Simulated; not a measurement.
# V_P in GaP (F-43m), charge −1

One charge state (−1) of a vacancy in GaP (F-43m), run in a cell of 54 host atoms with 1 P taken out.

Method: plane-wave PAW DFT, r2SCAN and HSE06; relaxation and single points of a defect supercell at fixed charge in a uniform background.

Most raw output is cut from this account.

**1. The starting structure**

The cell holds 53 atoms: 27 Ga and 26 P. Cell: a = 11.565 Å, b = 11.565 Å, c = 11.565 Å, α = 60.0°, β = 60.0°, γ = 60.0°. It derives from GaP (space group F-43m). Nearest the centre at fractional (0.583, 0.583, 0.250): Ga48 at 2.36 Å, Ga44 at 2.36 Å, Ga32 at 2.36 Å, Ga50 at 2.36 Å, P27 at 3.85 Å, P10 at 3.85 Å, P22 at 3.85 Å, P35 at 3.85 Å. The cell carries charge −1.

Coordinates:

```xyz
53
Lattice="0.0000 8.1774 8.1774 8.1774 0.0000 8.1774 8.1774 8.1774 0.0000" Properties=species:S:1:pos:R:3 pbc="T T T"
Ga    0.0000    0.0000    0.0000
P     4.0887    4.0887    4.0887
Ga    2.7258    2.7258    0.0000
P     6.8145    6.8145    4.0887
Ga    5.4517    5.4517    0.0000
P     9.5404    9.5404    4.0887
Ga    2.7258    0.0000    2.7258
P     6.8145    4.0887    6.8145
Ga    5.4516    2.7258    2.7258
P     9.5403    6.8145    6.8145
Ga    8.1774    5.4517    2.7258
P    12.2662    9.5404    6.8145
Ga    5.4517    0.0000    5.4517
P     9.5404    4.0887    9.5404
Ga    8.1774    2.7258    5.4517
P    12.2662    6.8145    9.5404
Ga   10.9033    5.4517    5.4517
P    14.9920    9.5404    9.5404
Ga    0.0000    2.7258    2.7258
P     4.0887    6.8145    6.8145
Ga    2.7258    5.4516    2.7258
P     6.8145    9.5403    6.8145
Ga    5.4517    8.1774    2.7258
P     9.5404   12.2662    6.8145
Ga    2.7258    2.7258    5.4516
Ga    5.4516    5.4516    5.4516
P     9.5403    9.5403    9.5403
Ga    8.1774    8.1774    5.4516
P    12.2662   12.2662    9.5403
Ga    5.4517    2.7258    8.1774
P     9.5404    6.8145   12.2662
Ga    8.1774    5.4516    8.1774
P    12.2662    9.5403   12.2662
Ga   10.9033    8.1774    8.1774
P    14.9920   12.2662   12.2662
Ga    0.0000    5.4517    5.4517
P     4.0887    9.5404    9.5404
Ga    2.7258    8.1774    5.4517
P     6.8145   12.2662    9.5404
Ga    5.4517   10.9033    5.4517
P     9.5404   14.9920    9.5404
Ga    2.7258    5.4517    8.1774
P     6.8145    9.5404   12.2662
Ga    5.4516    8.1774    8.1774
P     9.5403   12.2662   12.2662
Ga    8.1774   10.9033    8.1774
P    12.2662   14.9920   12.2662
Ga    5.4517    5.4517   10.9033
P     9.5404    9.5404   14.9920
Ga    8.1774    8.1774   10.9033
P    12.2662   12.2662   14.9920
Ga   10.9033   10.9033   10.9033
P    14.9920   14.9920   14.9920
```

Known beforehand: the electronic dielectric constant, 10.68, and the static one, 12.72, computed on the host (DFPT, PBEsol).

The cell's shortest repeat is 11.6 Å.

**2. Relaxation, r2SCAN**

Random displacements of about 0.05 Å break the site symmetry at the start, so that the relaxation can reach a distorted minimum if there is one. Forces are taken on a 2×2×2 shifted mesh. The cell holds 1 electron more than the neutral one, with a uniform background that keeps it neutral on the whole.

Contents of qm1.relax/input.yaml:

```yaml
crystal:
  lattice:
    - [0.0, 2.7258125, 2.7258125]
    - [2.7258125, 0.0, 2.7258125]
    - [2.7258125, 2.7258125, 0.0]
  atoms:
    - { symbol: Ga, position: [0.0, 0.0, 0.0] }
    - { symbol: P, position: [0.75, 0.75, 0.75] }
  supercell: [3, 3, 3]
  defects: [{ vacancy: 25 }]
total_charge: -1
basis:
  ecutwfc: 500
  xc_grid: 2
hamiltonian:
  xc: r2scan
  pseudopotentials: { kind: paw, paw: { folder: soft_1 } }
kpoints:
  mp_grid: { grid: [2, 2, 2], shift: [0.5, 0.5, 0.5] }
scf:
  occupations: { method: fixed }
  max_iter: 80
output:
  forces: true
  charged_corrections:
    epsilon: 10.68
    static_epsilon: 12.72
    defect_position: [0.583333, 0.583333, 0.25]
relax:
  f_tol: 0.02
  max_steps: 60
  random_displacement: { amplitude: 0.05, seed: 4466 }
checkpoint:
  write: "../qm1.relax.run"
  compress: false
  write_wavefunctions: true
  write_every: 100000
```

Command:

```sh
> dft run input.yaml --threads 32 --pin off --max-ram 84787MiB --backend cuda --events-out ev --progress --plain --runs-dir out --max-vram 78GiB
```

It took 11 s on 1 × NVIDIA GB200 with 32 threads of Arm Neoverse V2, shared host; peak memory 2.9 GiB; 41 s of CPU time.

The steps of the relaxation:

```tsv
step	energy less that of the first step (eV)	largest force component (eV/Å)
1	0.0000	1.1440
2	-1.1211	0.4968
3	-1.3201	0.0980
4	-1.3298	0.0584
5	-1.3343	0.0378
6	-1.3365	0.0234
7	-1.3375	0.0099
```

The atoms that moved most (Å, from the sites as typed, ahead of the random displacement, the mean shift of all atoms taken out):

```tsv
atom	dx	dy	dz	length
Ga44	0.178	-0.202	0.174	0.321
Ga32	-0.205	0.174	0.174	0.320
Ga48	0.175	0.173	-0.200	0.318
Ga50	-0.075	-0.072	-0.073	0.127
P37	0.039	-0.049	-0.020	0.066
P10	-0.049	-0.020	0.038	0.065
P14	-0.048	0.038	-0.021	0.065
P47	0.038	-0.020	-0.048	0.064
```

The largest force component ends at 0.0099 eV/Å, within the tolerance of 0.02 eV/Å. The energy fell by 1.34 eV, counted from the randomly displaced start.

The atoms nearest to the centre after the run:

```tsv
atom	distance (Å)
Ga44	2.038
Ga32	2.039
Ga48	2.047
Ga50	2.236
P10	3.790
P22	3.792
P37	3.793
P14	3.794
P47	3.798
P35	3.799
P20	3.801
P8	3.803
P29	3.805
P27	3.837
P31	3.840
P43	3.842
```

**3. Single point**

This run also reports how far each state near the gap is spread.

Contents of qm1.semi/input.yaml:

```yaml
crystal:
  checkpoint: "../qm1.relax.run"
  host: checkpoint
total_charge: -1
basis:
  ecutwfc: 500
  xc_grid: 2
hamiltonian:
  xc: r2scan
  pseudopotentials: { kind: paw, paw: { folder: soft_1 } }
kpoints:
  mp_grid: { grid: [2, 2, 2], shift: [0.5, 0.5, 0.5] }
scf:
  occupations: { method: fixed }
  max_iter: 80
output:
  forces: true
  charged_corrections:
    epsilon: 10.68
    static_epsilon: 12.72
    defect_position: [0.583333, 0.583333, 0.25]
  eigenvalues: true
  eigenstates: { localisation: true }
checkpoint:
  read: "../qm1.relax.run"
  write: "../qm1.semi.run"
  compress: false
  write_wavefunctions: false
  write_every: 100000
```

Wall time 2.9 s (1 × NVIDIA GB200 with 32 threads); peak memory 2 GiB; 26 s of CPU time.

States next to the filling edge at the first k-point, on the run's own zero (eigenstates.tsv). The participation number counts the atoms that a state is spread over, of 53; bands count from 0.

```tsv
spin	band	energy (eV)	occupation	participation	largest share on	share
both	235	5.827	2.00	46.0	P6	0.03
both	236	5.968	2.00	37.2	P22	0.05
both	237	5.968	2.00	37.2	P6	0.05
both	238	6.441	2.00	37.5	P4	0.04
both	239	6.441	2.00	37.5	P18	0.04
both	240	7.834	2.00	8.0	Ga50	0.31
both	241	8.400	0.00	10.2	Ga44	0.20
both	242	8.405	0.00	10.2	Ga32	0.25
both	243	8.836	0.00	46.8	Ga25	0.03
both	244	8.899	0.00	51.5	Ga32	0.03
both	245	8.900	0.00	51.5	Ga48	0.03
```

Under r2SCAN at the first k-point of a 2×2×2 shifted mesh, the highest filled state is spread over 8 of 53 atoms, and the lowest empty one, 0.57 eV above it, is spread over 10 of 53 atoms.

**4. Single point, HSE06**

Exact exchange opens the gap and lessens the self-interaction that spreads bound carriers; this run is a single point, since a relaxation would cost many times more. This run also reports how far each state near the gap is spread.

qm1.hybm/input.yaml, as its differences from qm1.semi/input.yaml of step 3:

```diff
@@ -5,6 +5,6 @@
 basis:
-  ecutwfc: 500
+  ecutwfc: 420
   xc_grid: 2
 hamiltonian:
-  xc: r2scan
+  xc: hse06
   pseudopotentials: { kind: paw, paw: { folder: soft_1 } }
@@ -24,4 +24,3 @@
 checkpoint:
-  read: "../qm1.relax.run"
-  write: "../qm1.semi.run"
+  write: "../qm1.hybm.run"
   compress: false
```

The job ended after 24 s (1 × NVIDIA GB200 with 32 threads; peak memory 4.1 GiB).

Under HSE06 at a 2×2×2 shifted mesh the largest force component on this structure is 0.02 eV/Å.

Under HSE06 at the first k-point of a 2×2×2 shifted mesh, the highest filled state is spread over 8 of 53 atoms, and the lowest empty one, 0.62 eV above it, is spread over 10 of 53 atoms.

From the caveats of place-levels on the HSE06 run of this state at a 2×2×2 shifted mesh, each cut to its opening words:

- charge −1: how wide its charge is, is not read beside other atoms or cores, and a band state would take no correction

**5. Results**

```yaml
charge: −1
total_moment: none, the run has no spin polarisation
energy_gained_in_the_first_finished_relaxation_of_this_state_as_set_up: 1.34 eV, from the randomly displaced start
largest_displacement_from_the_ideal_sites_r2scan: 0.32 Å
atoms_nearest_to_the_centre_r2scan: Ga 2.04, Ga 2.04, Ga 2.05, Ga 2.24, P 3.79, P 3.79, P 3.79, P 3.79, P 3.80, P 3.80, P 3.80, P 3.80, P 3.80, P 3.84 Å
correction_by_place_levels_image_charge_and_alignment_hse06: 0.35 eV
highest_filled_state_at_the_first_k_point_r2scan_2x2x2_shifted_mesh: spread over 8 of 53 atoms
lowest_empty_state_at_the_first_k_point_r2scan_2x2x2_shifted_mesh: 0.57 eV above it, spread over 10 of 53 atoms
highest_filled_state_at_the_first_k_point_hse06_2x2x2_shifted_mesh: spread over 8 of 53 atoms
lowest_empty_state_at_the_first_k_point_hse06_2x2x2_shifted_mesh: 0.62 eV above it, spread over 10 of 53 atoms
```

**Reading.** At charge −1 the cell relaxes by 1.34 eV from its start (a figure that depends in part on that start) in its first finished relaxation; after the last one (r2SCAN) atoms stand up to 0.32 Å from the ideal sites; at the first k-point (r2SCAN, 2×2×2 shifted mesh) the highest filled state is spread over 8 of 53 atoms and the lowest empty one lies 0.57 eV above it. place-levels (HSE06) holds charge −1 at 0 μB, and puts (0/−1) at 1.45 eV above the valence top, with a gap of 2.29 eV. The energy fell by 1.337 eV from the randomly displaced start; against the sites as typed, Ga44 ends farthest off, by 0.32 Å, once the mean shift is taken out. Filled and empty levels lie under 1 eV apart, and no spin-polarised run was made, so a triplet could lie lower. Limits (r2SCAN results): r2SCAN makes the gap too small and tends to spread out bound carriers.

[Logs are printed without paths, hosts, clocks, repeated set-up lines and the standing remarks that a program may print on its own settings, such as how far it seeks lower states.]

[Hosts, paths, dates, database ids (printed as entryN), source tags and the programs' standing remarks are cut or masked in the printed files.]

[A defect's name tells the site on which it was built; relaxed atoms can leave that site.]

[For some hosts the program warned that the k-mesh of the response run may be too coarse for force constants and the static dielectric constant; such warnings are not shown here.]
